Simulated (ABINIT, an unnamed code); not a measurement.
Two runs on NaCl (Fm-3m).

The database entry behind the starting cell differs from later determinations by our own check (an axis about 0.4 % short against later determinations), so it need not match the best structure at ambient conditions.

```xyz
2
Lattice="0.0000 2.8100 2.8100 2.8100 0.0000 2.8100 2.8100 2.8100 0.0000" Properties=species:S:1:pos:R:3 pbc="T T T"
Na    0.0000    0.0000    0.0000
Cl    2.8100    2.8100    2.8100
```

The cell and positions come from the Crystallography Open Database and are kept as given unless a step says otherwise.

The first (ABINIT, G0W0 on PBE, norm-conserving files, 4×4×4 mesh, 37 bands, screening to 114.3 eV, Godby-Needs plasmon pole) moved the gap on the mesh from 5.15 eV to 7.92 eV.

**Question.** What gap does the second give (ABINIT, G0W0 on PBE, norm-conserving files, 4×4×4 mesh, 37 bands, screening to 114.3 eV, Hybertsen-Louie plasmon pole)?

7.97 eV, that is +0.05 eV from the first. These two treatments agree here; that need not hold for other pole counts or grids.

In the G0W0 run levels were corrected at 1 k point alone, so a gap called «on the mesh» is the least over those, and an edge elsewhere would be missed.

The 4×4×4 mesh is coarse for this cell, which bears on the long-range parts of exchange and screening.

Wall times in the study that this comes from, which may hold more runs than are used here (ABINIT, PBE, NaCl, 2 atoms, cutoff 38 Ha), all on 1 thread of Arm Neoverse V1, shared host:

| run | k-mesh | bands | screening cutoff | frequencies | runs | wall time |
| --- | --- | --- | --- | --- | --- | --- |
| SCF | 6×6×6 | – | – | – | 1 | 21 s |
| states at fixed density | 4×4×4 | 88 | – | – | 1 | 52 s |
| screening | 4×4×4 | 37 | 4.2 Ha | plasmon pole | 1 | 14 s |
| G0W0 self-energy | 4×4×4 | 37 | 4.2 Ha | plasmon pole | 2 | 4.2 to 4.3 s each |

Each time is that of one step. Some steps read the files of earlier runs, which need not all be listed here.

[Paths, hosts, dates, memory and timing lines, banners, echoed tables and standing remarks are left out of the program output.]

[Logs are printed without paths, hosts, clocks, repeated set-up lines and the standing remarks that a program may print on its own settings, such as how far it seeks lower states.]

[Runs of the session that timed out or met a known fault of the program may be left out.]

[Hosts, paths, dates, database ids (printed as entryN), source tags and the programs' standing remarks are cut or masked in the printed files.]

[G0W0 gaps are taken among the corrected bands and points alone; a level outside them can change the order at an edge.]

[Where the unnamed code stands beside ABINIT at settings called matched, ABINIT's density can come from a denser mesh and the files from another edition; pairs whose starting gaps differed by over 0.03 eV were left out, so agreement reads better than it is.]
